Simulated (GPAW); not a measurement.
**Optical spectrum of CdTe, level by level**

How far do the settings move the optical read-outs of CdTe? The cell comes from an older database entry, whose edges can differ from later determinations, mostly by under a per cent.

Method: DFT, LDA, plane-wave PAW (GPAW data sets), scalar-relativistic, RPA, optical limit, in GPAW 26.7.0.

This is a report of a sequence of runs, with most program output left out.

The database entry behind the starting cell differs from later determinations by our own check (an axis about 1.1 % short against later determinations), so it need not match the best structure at ambient conditions.

**1. Starting point**

It takes space group F-43m (No. 216, cubic). The conventional cell has a = 6.410 Å, b = 6.410 Å, c = 6.410 Å, α = 90.00°, β = 90.00°, γ = 90.00°. Nearest to Te lie 4 Cd at 2.78 Å. Cd has 4 Te at 2.78 Å nearest. Farther neighbours and most contacts between anions are not listed.

As a file:

```cif
data_structure
_symmetry_space_group_name_H-M 'F-43m'
_symmetry_Int_Tables_number 216
_cell_length_a 6.4100
_cell_length_b 6.4100
_cell_length_c 6.4100
_cell_angle_alpha 90.000
_cell_angle_beta 90.000
_cell_angle_gamma 90.000
_cell_volume 263.37
loop_
_atom_site_label
_atom_site_type_symbol
_atom_site_symmetry_multiplicity
_atom_site_Wyckoff_symbol
_atom_site_fract_x
_atom_site_fract_y
_atom_site_fract_z
_atom_site_occupancy
Te1 Te 4 c 0.25000 0.25000 0.25000 1
Cd1 Cd 4 a 0.00000 0.00000 0.00000 1
```

**2. Ground state**

The self-consistent density comes first; it also tells whether there is a gap, which decides the occupations and the need for a Drude term.

This step: DFT, LDA, plane-wave PAW (GPAW data sets), scalar-relativistic, ground state (GPAW 26.7.0).

The input, gs.py:

```python
from ase import Atoms
from ase.dft.bandgap import bandgap
from gpaw import GPAW, PW, FermiDirac

atoms = Atoms(['Te', 'Cd'],
              cell=[[0.00000000, 3.20500000, 3.20500000],
                    [3.20500000, 0.00000000, 3.20500000],
                    [3.20500000, 3.20500000, 0.00000000]],
              scaled_positions=[[0.75000000, 0.75000000, 0.75000000],
                                [0.00000000, 0.00000000, 0.00000000]],
              pbc=[True, True, True])
atoms.calc = GPAW(mode=PW(450), xc='LDA', kpts={'size': (6, 6, 6), 'gamma': True},
                  occupations=FermiDirac(0.05), maxiter=150, txt='gs.txt')
print('energy (eV)', atoms.get_potential_energy())
print('Fermi level (eV)', atoms.calc.get_fermi_level())
print('valence electrons', atoms.calc.get_number_of_electrons())
print('gap (eV)', bandgap(atoms.calc, output=None)[0])
print('direct gap (eV)', bandgap(atoms.calc, direct=True, output=None)[0])
atoms.calc.write('gs.gpw')
```

Started as:

```console
OMP_NUM_THREADS=1 python gs.py
```

It took 5.4 s on 1 thread of Arm Neoverse V2, shared host; peak memory 0.14 GiB.

Numbers from this step:

- energy: -6.297 eV
- Fermi energy: 4.110 eV
- gap on the k-mesh: 0.6080 eV
- direct gap on the mesh: 0.6080 eV
- electrons: 18

There is a gap, 0.61 eV on this mesh (points off the mesh can give less), so no carriers' term is needed.

**3. Bands for the response**

At the fixed density, many empty bands are solved on the mesh of the response, since the spectrum sums over them.

This step: DFT, LDA, plane-wave PAW (GPAW data sets), scalar-relativistic, bands at fixed density (GPAW 26.7.0).

The input, nscf.py:

```python
from ase.dft.bandgap import bandgap
from gpaw import GPAW, FermiDirac

calc = GPAW('gs.gpw').fixed_density(kpts={'size': (12, 12, 12), 'gamma': True}, nbands=48, convergence={'bands': 42},
                                    occupations=FermiDirac(0.001), txt='nscf.txt')
print('gap (eV)', bandgap(calc, output=None)[0])
print('direct gap (eV)', bandgap(calc, direct=True, output=None)[0])
print('top band over the Fermi level (eV)', min(calc.get_eigenvalues(kpt=k)[41] for k in range(len(calc.get_ibz_k_points()))) - calc.get_fermi_level())
calc.write('full.gpw', mode='all')
```

Started as:

```console
OMP_NUM_THREADS=1 python nscf.py
```

It took 2 min on 1 thread; peak memory 0.25 GiB.

**4. Dielectric function, RPA**

Local fields let the induced charge screen the field inside the cell, which as a rule lowers ε, most along directions where the density is uneven.

This step: DFT, LDA, plane-wave PAW (GPAW data sets), scalar-relativistic, RPA, optical limit (GPAW 26.7.0).

The input, df.py:

```python
from gpaw.response.df import DielectricFunction

df = DielectricFunction('full.gpw', frequencies={'type': 'nonlinear', 'domega0': 0.03, 'omega2': 8},
                        ecut=50,
                        eta=0.15,
                        nbands=42,
                        txt='df.txt')
for direction in ['x']:
    df.get_dielectric_function(xc='RPA', direction=direction, filename=f'df_{direction}.csv')
```

Started as:

```console
OMP_NUM_THREADS=1 python df.py
```

It took 14 s on 1 thread; peak memory 0.3 GiB.

Read-outs, printed or worked out from the files:

```
electronic dielectric constant ε∞, mean over x, y and z (by symmetry where fewer were run) : 9.562
centre of weight of the strongest loss peak in the window                                  : 14.13 eV
```

The Im ε, E ∥ x has structure finer than the step of the table below, so its rows give means over 1 eV, whole bins alone (the curve runs from 0 to 29.9 eV). Peaks (eV: height): 0.6: 2.69, 3.0: 8.28, 4.4: 13.2, 6.0: 7.01.

Sum at mesh points, not converged in k; values under the direct gap are tails of Lorentzian lines. Im ε, E ∥ x against photon energy; means over each step:

| photon energy (eV) | Im ε, E ∥ x |
| --- | --- |
| 1 | 1.87 |
| 2 | 3.81 |
| 3 | 6.89 |
| 4 | 8.28 |
| 5 | 8.24 |
| 6 | 5.99 |
| 7 | 3.70 |
| 8 | 2.30 |
| 9 | 1.45 |
| 10 | 1.09 |
| 11 | 0.950 |
| 12 | 0.734 |
| 13 | 0.683 |
| 14 | 0.609 |
| 15 | 0.465 |
| 16 | 0.447 |
| 17 | 0.366 |
| 18 | 0.359 |
| 19 | 0.370 |
| 20 | 0.363 |
| 21 | 0.317 |
| 22 | 0.298 |
| 23 | 0.271 |
| 24 | 0.247 |
| 25 | 0.243 |
| 26 | 0.225 |
| 27 | 0.235 |
| 28 | 0.220 |
| 29 | 0.186 |

**5. Bootstrap kernel with scissors of 1 eV**

A long-range kernel whose strength is iterated with ε.

This step: DFT, LDA, plane-wave PAW (GPAW data sets), scalar-relativistic, linear-response TDDFT with the bootstrap kernel, optical limit (GPAW 26.7.0).

df.py: that of step 4 with these lines changed.

```diff
@@ -6,4 +6,5 @@
                         nbands=42,
+                        eshift=1,
                         txt='df.txt')
 for direction in ['x']:
-    df.get_dielectric_function(xc='RPA', direction=direction, filename=f'df_{direction}.csv')
+    df.get_dielectric_function(xc='Bootstrap', direction=direction, filename=f'df_{direction}.csv')
```

Started as:

```console
OMP_NUM_THREADS=1 python df.py
```

Run time: 14 s. Hardware: 1 thread; peak memory 0.3 GiB.

Read-outs, printed or worked out from the files:

- electronic dielectric constant ε∞, mean over x, y and z (by symmetry where fewer were run): 8.050
- main peak of Im epsilon, first axis: 5.362 eV
- centre of weight of the strongest loss peak in the window: 15.58 eV

The Im ε has structure finer than the step of the table below, so its rows give means over 1 eV, whole bins alone (the curve runs from 0 to 29.9 eV). Peaks (eV: height): base run 0.6: 2.69, 3.0: 8.28, 4.4: 13.2, 6.0: 7.01; bootstrap kernel with scissors of 1 eV 1.6: 3.59, 3.9: 10.1, 5.4: 14.3, 7.0: 6.57.

The runs together. The Im ε by photon energy; means over each step:

| photon energy (eV) | base run | bootstrap kernel with scissors of 1 eV |
| --- | --- | --- |
| 1 | 1.87 | 0.568 |
| 2 | 3.81 | 2.54 |
| 3 | 6.89 | 5.24 |
| 4 | 8.28 | 8.39 |
| 5 | 8.24 | 9.64 |
| 6 | 5.99 | 7.70 |
| 7 | 3.70 | 5.60 |
| 8 | 2.30 | 3.37 |
| 9 | 1.45 | 2.13 |
| 10 | 1.09 | 1.37 |
| 11 | 0.950 | 1.05 |
| 12 | 0.734 | 0.927 |
| 13 | 0.683 | 0.718 |
| 14 | 0.609 | 0.673 |
| 15 | 0.465 | 0.601 |
| 16 | 0.447 | 0.461 |
| 17 | 0.366 | 0.446 |
| 18 | 0.359 | 0.366 |
| 19 | 0.370 | 0.360 |
| 20 | 0.363 | 0.372 |
| 21 | 0.317 | 0.364 |
| 22 | 0.298 | 0.319 |
| 23 | 0.271 | 0.300 |
| 24 | 0.247 | 0.273 |
| 25 | 0.243 | 0.250 |
| 26 | 0.225 | 0.245 |
| 27 | 0.235 | 0.227 |
| 28 | 0.220 | 0.236 |
| 29 | 0.186 | 0.221 |

ε∞ goes from 9.56 to 8.05 and the centre of weight of the strongest loss peak goes from 14.1 to 15.6 eV, at about the same cost with the bands' step included (this step alone took 14 s, against 14 s). Kernel and scissors change together here, so their effects are mixed.

**6. Broadening, 0.5 eV**

Only the lines' width or shape changes, not the transitions.

This step: DFT, LDA, plane-wave PAW (GPAW data sets), scalar-relativistic, RPA, optical limit (GPAW 26.7.0).

The input, df.py:

```python
from gpaw.response.df import DielectricFunction

df = DielectricFunction('full.gpw', frequencies={'type': 'nonlinear', 'domega0': 0.03, 'omega2': 8},
                        ecut=50,
                        eta=0.5,
                        nbands=42,
                        txt='df.txt')
for direction in ['x']:
    df.get_dielectric_function(xc='RPA', direction=direction, filename=f'df_{direction}.csv')
```

Started as:

```console
OMP_NUM_THREADS=1 python df.py
```

The job ended after 15 s (1 thread; peak memory 0.3 GiB).

Numbers from this step:

* electronic dielectric constant ε∞, mean over x, y and z (by symmetry where fewer were run): 8.931
* centre of weight of the strongest loss peak in the window: 14.34 eV

The Im ε has structure finer than the step of the table below, so its rows give means over 1 eV, whole bins alone (the curve runs from 0 to 29.9 eV). Peaks (eV: height): base run 0.6: 2.69, 3.0: 8.28, 4.4: 13.2, 6.0: 7.01; broadening, 0.5 eV 4.5: 8.43.

The runs together. Im ε against photon energy; means over each step:

| photon energy (eV) | base run | broadening, 0.5 eV |
| --- | --- | --- |
| 1 | 1.87 | 1.70 |
| 2 | 3.81 | 3.66 |
| 3 | 6.89 | 5.98 |
| 4 | 8.28 | 7.25 |
| 5 | 8.24 | 7.28 |
| 6 | 5.99 | 5.43 |
| 7 | 3.70 | 3.73 |
| 8 | 2.30 | 2.42 |
| 9 | 1.45 | 1.63 |
| 10 | 1.09 | 1.22 |
| 11 | 0.950 | 0.999 |
| 12 | 0.734 | 0.813 |
| 13 | 0.683 | 0.712 |
| 14 | 0.609 | 0.628 |
| 15 | 0.465 | 0.511 |
| 16 | 0.447 | 0.461 |
| 17 | 0.366 | 0.401 |
| 18 | 0.359 | 0.379 |
| 19 | 0.370 | 0.379 |
| 20 | 0.363 | 0.363 |
| 21 | 0.317 | 0.328 |
| 22 | 0.298 | 0.303 |
| 23 | 0.271 | 0.279 |
| 24 | 0.247 | 0.257 |
| 25 | 0.243 | 0.245 |
| 26 | 0.225 | 0.233 |
| 27 | 0.235 | 0.232 |
| 28 | 0.220 | 0.217 |
| 29 | 0.186 | 0.191 |

ε∞ goes from 9.56 to 8.93 and the centre of weight of the strongest loss peak goes from 14.1 to 14.3 eV, at about the same cost with the bands' step included (this step alone took 15 s, against 14 s).

**7. One more variant**

In this try the input is made faulty on purpose, to show what that does.

The input, df.py:

```python
from gpaw.response.df import DielectricFunction

df = DielectricFunction('full.gpw', frequencies={'type': 'nonlinear', 'domega0': 0.03, 'omega2': 8},
                        ecut=50,
                        eta=0.15,
                        nbands=42,
                        txt='df.txt')
for direction in ['w']:
    df.get_dielectric_function(xc='RPA', direction=direction, filename=f'df_{direction}.csv')
```

Started as:

```console
OMP_NUM_THREADS=1 python df.py
```

It took 15 s on 1 thread; peak memory 0.3 GiB.

The run ended with an error.

The fault put into the input: a direction that is no axis.

The cure is to go back to the base run's input.

**8. Fewer bands**

Against step 4, at the same geometry, the band count changes.

How many empty bands does the window need?

df.py: that of step 7 with these lines changed.

```diff
@@ -5,5 +5,5 @@
                         eta=0.15,
-                        nbands=42,
+                        nbands=20,
                         txt='df.txt')
-for direction in ['w']:
+for direction in ['x']:
     df.get_dielectric_function(xc='RPA', direction=direction, filename=f'df_{direction}.csv')
```

Started as:

```console
OMP_NUM_THREADS=1 python df.py
```

It took 8.2 s on 1 thread; peak memory 0.28 GiB.

Read-outs, printed or worked out from the files:

| Item | Value |
| --- | --- |
| electronic dielectric constant ε∞, mean over x, y and z (by symmetry where fewer were run) | 9.475 |

The runs together. Im ε against photon energy; read off at these points:

| photon energy (eV) | base run | fewer bands |
| --- | --- | --- |
| 0.0 | 0 | 0 |
| 0.6 | 2.65 | 2.65 |
| 1.0 | 1.01 | 1.01 |
| 2.0 | 3.22 | 3.20 |
| 3.0 | 8.18 | 8.10 |
| 4.0 | 6.55 | 6.42 |
| 4.4 | 13.1 | 12.8 |
| 5.0 | 8.84 | 8.76 |
| 6.0 | 7.01 | 6.89 |
| 7.0 | 3.69 | 3.71 |
| 8.0 | 2.02 | 2.08 |
| 9.0 | 1.46 | 1.52 |
| 10.0 | 1.01 | 1.07 |
| 11.0 | 0.942 | 0.988 |
| 12.0 | 0.705 | - |
| 13.0 | 0.665 | - |
| 14.0 | 0.630 | - |
| 15.0 | 0.486 | - |
| 16.0 | 0.504 | - |
| 17.0 | 0.360 | - |
| 18.0 | 0.360 | - |
| 19.0 | 0.379 | - |
| 20.0 | 0.365 | - |
| 21.0 | 0.310 | - |
| 22.0 | 0.299 | - |
| 23.0 | 0.266 | - |
| 24.0 | 0.249 | - |
| 25.0 | 0.252 | - |
| 26.0 | 0.222 | - |
| 27.0 | 0.229 | - |
| 28.0 | 0.220 | - |
| 29.0 | 0.182 | - |

ε∞ goes from 9.56 to 9.47, at about the same cost with the bands' step included (this step alone took 8.2 s, against 14 s).

**9. The ladder**

Missteps, static runs and runs along another axis are left out of this table.

Times include the step that made the bands; memory is that of the last step alone.

Times are for 1 thread of Arm Neoverse V2, shared host. The runs compared:

| no. | run | electronic dielectric constant ε∞, mean over x, y and z (by symmetry where fewer were run) | time | memory (GiB) |
| --- | --- | --- | --- | --- |
| 1 | dielectric function, RPA | 9.562 | 2.2 min | 0.3 |
| 2 | bootstrap kernel with scissors of 1 eV | 8.050 | 2.2 min | 0.3 |
| 3 | broadening, 0.5 eV | 8.931 | 2.2 min | 0.3 |
| 4 | fewer bands | 9.475 | 2.1 min | 0.28 |

**10. What came out**

```yaml
electronic_dielectric_constant_eps_infinity_mean_over_x_y_and_z_by_symmetry_where_fewer_were_run_rpa: 9.56
centre_of_weight_of_the_strongest_loss_peak_in_the_window_first_axis: 14.1 eV
```

ε∞, missteps apart, moves most in “bootstrap kernel with scissors of 1 eV” (-16 %) and “broadening, 0.5 eV” (-7 %). It changes by under 1 % in “fewer bands”. On the mesh the gap is 0.61 eV and the least direct gap 0.61 eV. Across the runs of step 9 the electronic dielectric constant ε∞, mean over x, y and z (by symmetry where fewer were run) runs from 8.05 (bootstrap kernel with scissors of 1 eV) to 9.56 (dielectric function, RPA). In the base spectrum excitons and phonon-assisted transitions are missing; LDA gaps are as a rule too small, which pulls the onset down and ε∞ up. Long-range and bootstrap kernels model the attraction of electron and hole only roughly. Spin-orbit coupling is left out although heavy atoms are present. The curves end at 30 eV, about where the summed bands run out. In this version of GPAW the matrix elements of the optical limit are incomplete, which can lower ε − 1 by up to a tenth where first-row anions or d states rule, and shift it by more in d metals. In the base run the sum runs over mesh points 0.14 Å⁻¹ apart with no interpolation, so peaks are partly noise of the mesh; over so small a direct gap single mesh points weigh heavily, so ε∞, n and their changes from run to run can be far off. Besides steps told in other documents, this task had 2 runs with a known fault of program or setting; those not told in a step above aren't shown.

[Machine, clock and banner lines and Python warnings are left out of the logs.]

[Logs are printed without paths, hosts, clocks, repeated set-up lines and the standing remarks that a program may print on its own settings, such as how far it seeks lower states.]

[Hosts, paths, dates, database ids (printed as entryN), source tags and the programs' standing remarks are cut or masked in the printed files.]
